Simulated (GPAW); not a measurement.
# KTaO3: convergence and level of theory in optics

How far do the settings move the optical read-outs of KTaO3?

Calculated with GPAW 26.7.0; DFT, PBE, plane-wave PAW (GPAW data sets), scalar-relativistic, RPA, optical limit.

**1. Starting point**

Symmetry: Pm-3m, No. 221, cubic system. The conventional cell has a = 3.988 Å, b = 3.988 Å, c = 3.988 Å, α = 90.00°, β = 90.00°, γ = 90.00°. Ta has 6 O at 1.99 Å nearest. K has 12 O at 2.82 Å nearest. Nearest to O lie 2 Ta at 1.99 Å and 4 K at 2.82 Å. Farther neighbours and most contacts between anions are not listed.

As a file:

```
Ta K O
1.0
     3.98830    0.00000    0.00000
     0.00000    3.98830    0.00000
     0.00000    0.00000    3.98830
Ta K O
1 1 3
Direct
  0.00000 0.00000 0.00000
  0.50000 0.50000 0.50000
  0.00000 0.00000 0.50000
  0.00000 0.50000 0.00000
  0.50000 0.00000 0.00000
```

**2. Bands for the response**

The response needs many more empty bands than the density does.

This step: DFT, PBE, plane-wave PAW (GPAW data sets), scalar-relativistic, bands at fixed density (GPAW 26.7.0).

File nscf.py:

```python
from ase.dft.bandgap import bandgap
from gpaw import GPAW, FermiDirac

calc = GPAW('gs.gpw').fixed_density(kpts={'size': (8, 8, 8), 'gamma': True}, nbands=62, convergence={'bands': 56},
                                    occupations=FermiDirac(0.001), txt='nscf.txt')
print('gap (eV)', bandgap(calc, output=None)[0])
print('direct gap (eV)', bandgap(calc, direct=True, output=None)[0])
print('top band over the Fermi level (eV)', min(calc.get_eigenvalues(kpt=k)[55] for k in range(len(calc.get_ibz_k_points()))) - calc.get_fermi_level())
calc.write('full.gpw', mode='all')
```

The run is started by

```bash
$ OMP_NUM_THREADS=1 python nscf.py
```

Numbers of over 12 decimals in the logs are rounded to 6 here.

What it wrote:

```text
Diagonalizing LCAO Hamiltonian
Converting LCAO to pw mode
convergence criteria:
- Maximum integral of absolute [eigenst]ate change: 4e-08 eV^2 / valence electron
maximum number of iterations: 150

SCF iterations
|iter     |      energy | eigst |  dens |
|iter:   1||             | +3.40 |       |
|iter:   2||             | +2.20 |       |
|iter:   3||             | +0.91 |       |
[...]
|iter:  11||             | -6.54 |       |
|iter:  12||             | -7.33 |       |
|iter:  13||             | -7.73c|       |
SCF steps: 13
  __  _  _
 | _ |_)|_||  |
 |__||  | ||/\| - 26.7.0

Versions:
  Python: 3.12.14
  ASE:    3.29.0
  Numpy:  2.5.5
  Scipy:  1.18.1
  Libxc:  7.0.0

Input parameters:
  mode=PW(ecut=550.0),
  convergence={'bands': 56},
  gpts=array([24, 24, 24]),
  kpts=MonkhorstPack(size=(8, 8, 8), gamma=True),
  maxiter=150,
  nbands=62,
  occupations=Occupations(name='fermi-dirac', width=0.001, fixmagmom=False),
  parallel={},
  xc=XC(name='PBE')

--- standard output ---
gap (eV) 2.181279
direct gap (eV) 2.803417
top band over the Fermi level (eV) 31.090780
```

Wall time 99 s (1 thread of Arm Neoverse V1, shared host); peak memory 0.25 GiB.

Read-outs, printed or worked out from the files:

| Property | Result |
| --- | --- |
| gap on the k-mesh | 2.181 eV |
| direct gap on the mesh | 2.803 eV |

**3. Dielectric function, RPA**

Local fields let the induced charge screen the field inside the cell, which as a rule lowers ε, most along directions where the density is uneven.

This step: DFT, PBE, plane-wave PAW (GPAW data sets), scalar-relativistic, RPA, optical limit (GPAW 26.7.0).

File df.py:

```python
from gpaw.response.df import DielectricFunction

df = DielectricFunction('full.gpw', frequencies={'type': 'nonlinear', 'domega0': 0.03, 'omega2': 8},
                        ecut=70,
                        eta=0.12,
                        nbands=56,
                        txt='df.txt')
for direction in ['x']:
    df.get_dielectric_function(xc='RPA', direction=direction, filename=f'df_{direction}.csv')
```

The run is started by

```bash
$ OMP_NUM_THREADS=1 python df.py
```

What it wrote:

```text
Using integrator: PointIntegrator
NonLinearFrequencyDescriptor(from 0.000 to 102.839 eV, 543 points)
Nonperiodic BCs:  [False False False]
Using integrator: PointIntegrator
NonLinearFrequencyDescriptor(from 0.000 to 102.839 eV, 543 points)
Nonperiodic BCs:  [False False False]

Calculating chi0 body with:
    Ground state adapter containing:
    Number of spins: 1
    Number of kpoints: 512
    Number of irreducible kpoints: 35
    Number of completely occupied states: 20
    Number of partially occupied states: 20

    Linear response parametrization:
    q_c: [0.0, 0.0, 0.0]
[...]
Calculating chi0 optical extensions with:
    Ground state adapter containing:
    Number of spins: 1
    Number of kpoints: 512
    Number of irreducible kpoints: 35
    Number of completely occupied states: 20
    Number of partially occupied states: 20

    Linear response parametrization:
    Number of frequency points: 543
    Planewave cutoff: 70.0
    Number of bands: 56
    Number of planewaves: 81
    Broadening (eta): 0.12
Integrating chi0 head and wings.

Symmetries of q_c:
    Direct symmetries (Uq -> q): 48
    Indirect symmetries (TUq -> q): 0
In total 48 allowed symmetries.

35 groups of equivalent kpoints. 93.1640625% reduction.

Integral kind: spectral function wings
```

Wall time 21 s (1 thread); peak memory 0.44 GiB.

Read-outs, printed or worked out from the files:

- electronic dielectric constant ε∞, mean over x, y and z (by symmetry where fewer were run): 4.723
- main peak of Im epsilon, first axis: 5.114 eV

Values under the direct gap are tails of Lorentzian lines. Im ε, E ∥ x against photon energy; read off at these points:

photon energy (eV), Im ε, E ∥ x and a bar:
```
    0.000       0.00 
    0.250       0.01 
    0.500       0.01 
    0.750       0.02 
    1.000       0.03 
    1.250       0.04 
    1.500       0.06 
    1.750       0.07 
    2.000       0.10 
    2.250       0.15 #
    2.500       0.25 #
    2.750       0.66 ###
    3.000       1.57 #######
    3.250       1.64 #######
    3.500       1.61 #######
    3.750       3.93 ##################
    3.936       6.11 ###########################
    4.000       5.94 ###########################
    4.250       3.32 ###############
    4.500       1.90 ########
    4.750       3.18 ##############
    5.000       5.67 #########################
    5.125       6.72 ##############################
    5.250       5.14 #######################
    5.500       3.12 ##############
    5.750       4.43 ####################
    5.969       6.03 ###########################
    6.000       6.00 ###########################
    6.250       4.81 #####################
    6.500       2.47 ###########
    6.750       1.52 #######
    7.000       0.87 ####
    7.250       0.88 ####
    7.500       1.53 #######
    7.750       1.69 ########
    8.000       1.82 ########
    8.250       2.74 ############
    8.500       1.93 #########
    8.750       2.76 ############
    9.000       3.94 ##################
    9.218       4.28 ###################
    9.250       4.26 ###################
    9.500       3.88 #################
    9.750       3.53 ################
   10.000       4.04 ##################
   10.250       4.47 ####################
   10.376       5.46 ########################
   10.500       5.07 #######################
   10.750       3.09 ##############
   11.000       2.33 ##########
   11.250       1.99 #########
   11.500       1.61 #######
   11.750       1.73 ########
   12.000       1.56 #######
   12.250       1.58 #######
   12.500       1.45 ######
   12.750       1.53 #######
   13.000       1.72 ########
   13.250       2.00 #########
   13.500       1.71 ########
   13.750       2.01 #########
```

**4. Scissors of 2 eV**

The gap is opened by hand; the transitions move up and the static response falls.

df.py: that of step 3 with these lines changed.

```diff
@@ -6,2 +6,3 @@
                         nbands=56,
+                        eshift=2,
                         txt='df.txt')
```

The run is started by

```bash
$ OMP_NUM_THREADS=1 python df.py
```

What it wrote:

```text
Using integrator: PointIntegrator
NonLinearFrequencyDescriptor(from 0.000 to 102.839 eV, 543 points)
Nonperiodic BCs:  [False False False]
Using integrator: PointIntegrator
NonLinearFrequencyDescriptor(from 0.000 to 102.839 eV, 543 points)
Nonperiodic BCs:  [False False False]

Calculating chi0 body with:
    Ground state adapter containing:
    Number of spins: 1
    Number of kpoints: 512
    Number of irreducible kpoints: 35
    Number of completely occupied states: 20
    Number of partially occupied states: 20

    Linear response parametrization:
    q_c: [0.0, 0.0, 0.0]
[...]
Calculating chi0 optical extensions with:
    Ground state adapter containing:
    Number of spins: 1
    Number of kpoints: 512
    Number of irreducible kpoints: 35
    Number of completely occupied states: 20
    Number of partially occupied states: 20

    Linear response parametrization:
    Number of frequency points: 543
    Planewave cutoff: 70.0
    Number of bands: 56
    Number of planewaves: 81
    Broadening (eta): 0.12
Integrating chi0 head and wings.

Symmetries of q_c:
    Direct symmetries (Uq -> q): 48
    Indirect symmetries (TUq -> q): 0
In total 48 allowed symmetries.

35 groups of equivalent kpoints. 93.1640625% reduction.

Integral kind: spectral function wings
```

Elapsed: 21 s, on 1 thread; peak memory 0.44 GiB.

Numbers from this step:

- electronic dielectric constant ε∞, mean over x, y and z (by symmetry where fewer were run): 3.898
- main peak of Im epsilon, first axis: 7.111 eV

The Im ε has structure finer than the step of the table below, so its rows give means over 0.5 eV, whole bins alone (the curve runs from 0 to 14.0 eV). Peaks (eV: height): base run 3.94: 6.11, 5.12: 6.72, 5.97: 6.04, 8.21: 2.84, 10.38: 5.46; scissors of 2 eV 5.97: 6.10, 7.10: 6.70, 7.97: 6.07, 10.24: 2.81, 12.42: 5.46.

The runs together. Table of Im ε by photon energy; means over each step:

| photon energy (eV) | base run | scissors of 2 eV |
| --- | --- | --- |
| 0.5 | 0.0142 | 0.00481 |
| 1.0 | 0.0312 | 0.00995 |
| 1.5 | 0.0560 | 0.0158 |
| 2.0 | 0.103 | 0.0230 |
| 2.5 | 0.293 | 0.0324 |
| 3.0 | 1.47 | 0.0460 |
| 3.5 | 1.92 | 0.0683 |
| 4.0 | 5.15 | 0.114 |
| 4.5 | 2.30 | 0.304 |
| 5.0 | 5.27 | 1.48 |
| 5.5 | 3.73 | 1.94 |
| 6.0 | 5.43 | 5.16 |
| 6.5 | 2.79 | 2.34 |
| 7.0 | 1.00 | 5.28 |
| 7.5 | 1.43 | 3.78 |
| 8.0 | 2.06 | 5.46 |
| 8.5 | 2.24 | 2.83 |
| 9.0 | 3.83 | 1.02 |
| 9.5 | 3.89 | 1.43 |
| 10.0 | 3.94 | 2.07 |
| 10.5 | 4.65 | 2.25 |
| 11.0 | 2.37 | 3.83 |
| 11.5 | 1.70 | 3.89 |
| 12.0 | 1.59 | 3.95 |
| 12.5 | 1.52 | 4.65 |
| 13.0 | 1.73 | 2.37 |
| 13.5 | 1.85 | 1.71 |

ε∞ goes from 4.72 to 3.90 and the main peak goes from 5.11 to 7.11 eV, at about the same cost with the bands' step included (this step alone took 21 s, against 21 s).

**5. Scissors of 3 eV**

df.py: that of step 4 with these lines changed.

```diff
@@ -6,3 +6,3 @@
                         nbands=56,
-                        eshift=2,
+                        eshift=3,
                         txt='df.txt')
```

The run is started by

```bash
$ OMP_NUM_THREADS=1 python df.py
```

What it wrote:

```text
Using integrator: PointIntegrator
NonLinearFrequencyDescriptor(from 0.000 to 102.839 eV, 543 points)
Nonperiodic BCs:  [False False False]
Using integrator: PointIntegrator
NonLinearFrequencyDescriptor(from 0.000 to 102.839 eV, 543 points)
Nonperiodic BCs:  [False False False]

Calculating chi0 body with:
    Ground state adapter containing:
    Number of spins: 1
    Number of kpoints: 512
    Number of irreducible kpoints: 35
    Number of completely occupied states: 20
    Number of partially occupied states: 20

    Linear response parametrization:
    q_c: [0.0, 0.0, 0.0]
[...]
Calculating chi0 optical extensions with:
    Ground state adapter containing:
    Number of spins: 1
    Number of kpoints: 512
    Number of irreducible kpoints: 35
    Number of completely occupied states: 20
    Number of partially occupied states: 20

    Linear response parametrization:
    Number of frequency points: 543
    Planewave cutoff: 70.0
    Number of bands: 56
    Number of planewaves: 81
    Broadening (eta): 0.12
Integrating chi0 head and wings.

Symmetries of q_c:
    Direct symmetries (Uq -> q): 48
    Indirect symmetries (TUq -> q): 0
In total 48 allowed symmetries.

35 groups of equivalent kpoints. 93.1640625% reduction.

Integral kind: spectral function wings
```

It took 21 s on 1 thread; peak memory 0.44 GiB.

Numbers from this step:

| Quantity | Value |
| --- | --- |
| electronic dielectric constant ε∞, mean over x, y and z (by symmetry where fewer were run) | 3.628 |
| main peak of Im epsilon, first axis | 8.113 eV |
| centre of weight of the strongest loss peak in the window | 9.778 eV |

The Im ε has structure finer than the step of the table below, so its rows give means over 0.5 eV, whole bins alone (the curve runs from 0 to 14.0 eV). Peaks (eV: height): base run 3.94: 6.11, 5.12: 6.72, 5.97: 6.04, 8.21: 2.84, 10.38: 5.46; scissors of 3 eV 6.93: 6.14, 8.09: 6.63, 8.96: 6.08, 11.18: 2.77, 13.43: 5.44.

The runs together. Table of Im ε by photon energy; means over each step:

| photon energy (eV) | base run | scissors of 3 eV |
| --- | --- | --- |
| 0.5 | 0.0142 | 0.00324 |
| 1.0 | 0.0312 | 0.00664 |
| 1.5 | 0.0560 | 0.0104 |
| 2.0 | 0.103 | 0.0147 |
| 2.5 | 0.293 | 0.0199 |
| 3.0 | 1.47 | 0.0265 |
| 3.5 | 1.92 | 0.0355 |
| 4.0 | 5.15 | 0.0488 |
| 4.5 | 2.30 | 0.0707 |
| 5.0 | 5.27 | 0.116 |
| 5.5 | 3.73 | 0.307 |
| 6.0 | 5.43 | 1.48 |
| 6.5 | 2.79 | 1.95 |
| 7.0 | 1.00 | 5.16 |
| 7.5 | 1.43 | 2.35 |
| 8.0 | 2.06 | 5.28 |
| 8.5 | 2.24 | 3.79 |
| 9.0 | 3.83 | 5.47 |
| 9.5 | 3.89 | 2.85 |
| 10.0 | 3.94 | 1.02 |
| 10.5 | 4.65 | 1.44 |
| 11.0 | 2.37 | 2.08 |
| 11.5 | 1.70 | 2.26 |
| 12.0 | 1.59 | 3.82 |
| 12.5 | 1.52 | 3.89 |
| 13.0 | 1.73 | 3.95 |
| 13.5 | 1.85 | 4.64 |

ε∞ goes from 4.72 to 3.63 and the main peak goes from 5.11 to 8.11 eV, at about the same cost with the bands' step included (this step alone took 21 s, against 21 s).

**6. ALDA kernel**

ALDA on top of RPA lets exchange and correlation respond too.

This step: DFT, PBE, plane-wave PAW (GPAW data sets), scalar-relativistic, linear-response TDDFT with the ALDA kernel, optical limit (GPAW 26.7.0).

File df.py:

```python
from gpaw.response.df import DielectricFunction

df = DielectricFunction('full.gpw', frequencies={'type': 'nonlinear', 'domega0': 0.03, 'omega2': 8},
                        ecut=70,
                        eta=0.12,
                        nbands=56,
                        txt='df.txt')
for direction in ['x']:
    df.get_dielectric_function(xc='ALDA', direction=direction, filename=f'df_{direction}.csv')
```

The run is started by

```bash
$ OMP_NUM_THREADS=1 python df.py
```

What it wrote:

```text
Using integrator: PointIntegrator
NonLinearFrequencyDescriptor(from 0.000 to 102.839 eV, 543 points)
Nonperiodic BCs:  [False False False]
Using integrator: PointIntegrator
NonLinearFrequencyDescriptor(from 0.000 to 102.839 eV, 543 points)
Nonperiodic BCs:  [False False False]

Calculating chi0 body with:
    Ground state adapter containing:
    Number of spins: 1
    Number of kpoints: 512
    Number of irreducible kpoints: 35
    Number of completely occupied states: 20
    Number of partially occupied states: 20

    Linear response parametrization:
    q_c: [0.0, 0.0, 0.0]
[...]
Calculating chi0 optical extensions with:
    Ground state adapter containing:
    Number of spins: 1
    Number of kpoints: 512
    Number of irreducible kpoints: 35
    Number of completely occupied states: 20
    Number of partially occupied states: 20

    Linear response parametrization:
    Number of frequency points: 543
    Planewave cutoff: 70.0
    Number of bands: 56
    Number of planewaves: 81
    Broadening (eta): 0.12
Integrating chi0 head and wings.

Symmetries of q_c:
    Direct symmetries (Uq -> q): 48
    Indirect symmetries (TUq -> q): 0
In total 48 allowed symmetries.

35 groups of equivalent kpoints. 93.1640625% reduction.

Integral kind: spectral function wings
```

It took 27 s on 1 thread; peak memory 1.1 GiB.

Numbers from this step:

* electronic dielectric constant ε∞, mean over x, y and z (by symmetry where fewer were run): 4.841
* main peak of Im epsilon, first axis: 5.107 eV

The runs together. The Im ε by photon energy; read off at these points:

| photon energy (eV) | base run | ALDA kernel |
| --- | --- | --- |
| 0.000 | 0 | 0 |
| 0.250 | 0.00691 | 0.00714 |
| 0.500 | 0.0141 | 0.0146 |
| 0.750 | 0.0220 | 0.0227 |
| 1.000 | 0.0309 | 0.0320 |
| 1.250 | 0.0417 | 0.0430 |
| 1.500 | 0.0552 | 0.0570 |
| 1.750 | 0.0734 | 0.0757 |
| 2.000 | 0.100 | 0.103 |
| 2.250 | 0.145 | 0.150 |
| 2.500 | 0.246 | 0.254 |
| 2.750 | 0.658 | 0.676 |
| 3.000 | 1.57 | 1.61 |
| 3.250 | 1.64 | 1.69 |
| 3.500 | 1.61 | 1.68 |
| 3.750 | 3.93 | 4.13 |
| 3.936 | 6.11 | 6.30 |
| 4.000 | 5.94 | 6.10 |
| 4.250 | 3.32 | 3.38 |
| 4.500 | 1.90 | 2.00 |
| 4.750 | 3.18 | 3.40 |
| 5.000 | 5.67 | 6.05 |
| 5.125 | 6.72 | 7.00 |
| 5.250 | 5.14 | 5.25 |
| 5.500 | 3.12 | 3.22 |
| 5.750 | 4.43 | 4.72 |
| 5.969 | 6.03 | 6.23 |
| 6.000 | 6.00 | 6.14 |
| 6.250 | 4.81 | 4.68 |
| 6.500 | 2.47 | 2.32 |
| 6.750 | 1.52 | 1.43 |
| 7.000 | 0.870 | 0.825 |
| 7.250 | 0.876 | 0.863 |
| 7.500 | 1.53 | 1.53 |
| 7.750 | 1.69 | 1.68 |
| 8.000 | 1.82 | 1.82 |
| 8.250 | 2.74 | 2.76 |
| 8.500 | 1.93 | 1.96 |
| 8.750 | 2.76 | 2.81 |
| 9.000 | 3.94 | 4.10 |
| 9.218 | 4.28 | 4.43 |
| 9.250 | 4.26 | 4.41 |
| 9.500 | 3.88 | 4.14 |
| 9.750 | 3.53 | 3.79 |
| 10.000 | 4.04 | 4.17 |
| 10.250 | 4.47 | 4.55 |
| 10.376 | 5.46 | 5.52 |
| 10.500 | 5.07 | 5.03 |
| 10.750 | 3.09 | 3.06 |
| 11.000 | 2.33 | 2.36 |
| 11.250 | 1.99 | 2.02 |
| 11.500 | 1.61 | 1.70 |
| 11.750 | 1.73 | 1.84 |
| 12.000 | 1.56 | 1.66 |
| 12.250 | 1.58 | 1.72 |
| 12.500 | 1.45 | 1.54 |
| 12.750 | 1.53 | 1.64 |
| 13.000 | 1.72 | 1.82 |
| 13.250 | 2.00 | 2.09 |
| 13.500 | 1.71 | 1.77 |
| 13.750 | 2.01 | 2.08 |

ε∞ goes from 4.72 to 4.84 and the main peak stays at 5.11 eV, at about the same cost with the bands' step included (this step alone took 27 s, against 21 s).

**7. ALDA kernel with scissors of 0.5 eV**

df.py: that of step 6 with these lines changed.

```diff
@@ -6,2 +6,3 @@
                         nbands=56,
+                        eshift=0.5,
                         txt='df.txt')
```

The run is started by

```bash
$ OMP_NUM_THREADS=1 python df.py
```

What it wrote:

```text
Using integrator: PointIntegrator
NonLinearFrequencyDescriptor(from 0.000 to 102.839 eV, 543 points)
Nonperiodic BCs:  [False False False]
Using integrator: PointIntegrator
NonLinearFrequencyDescriptor(from 0.000 to 102.839 eV, 543 points)
Nonperiodic BCs:  [False False False]

Calculating chi0 body with:
    Ground state adapter containing:
    Number of spins: 1
    Number of kpoints: 512
    Number of irreducible kpoints: 35
    Number of completely occupied states: 20
    Number of partially occupied states: 20

    Linear response parametrization:
    q_c: [0.0, 0.0, 0.0]
[...]
Calculating chi0 optical extensions with:
    Ground state adapter containing:
    Number of spins: 1
    Number of kpoints: 512
    Number of irreducible kpoints: 35
    Number of completely occupied states: 20
    Number of partially occupied states: 20

    Linear response parametrization:
    Number of frequency points: 543
    Planewave cutoff: 70.0
    Number of bands: 56
    Number of planewaves: 81
    Broadening (eta): 0.12
Integrating chi0 head and wings.

Symmetries of q_c:
    Direct symmetries (Uq -> q): 48
    Indirect symmetries (TUq -> q): 0
In total 48 allowed symmetries.

35 groups of equivalent kpoints. 93.1640625% reduction.

Integral kind: spectral function wings
```

Elapsed: 28 s, on 1 thread; peak memory 1.1 GiB.

This step gave:

- electronic dielectric constant ε∞, mean over x, y and z (by symmetry where fewer were run): 4.573
- main peak of Im epsilon, first axis: 5.607 eV

[end of part 1 of 2]

[Machine, clock and banner lines and Python warnings are left out of the logs.]

[Logs are printed without paths, hosts, clocks, repeated set-up lines and the standing remarks that a program may print on its own settings, such as how far it seeks lower states.]

[Hosts, paths, dates, database ids (printed as entryN), source tags and the programs' standing remarks are cut or masked in the printed files.]
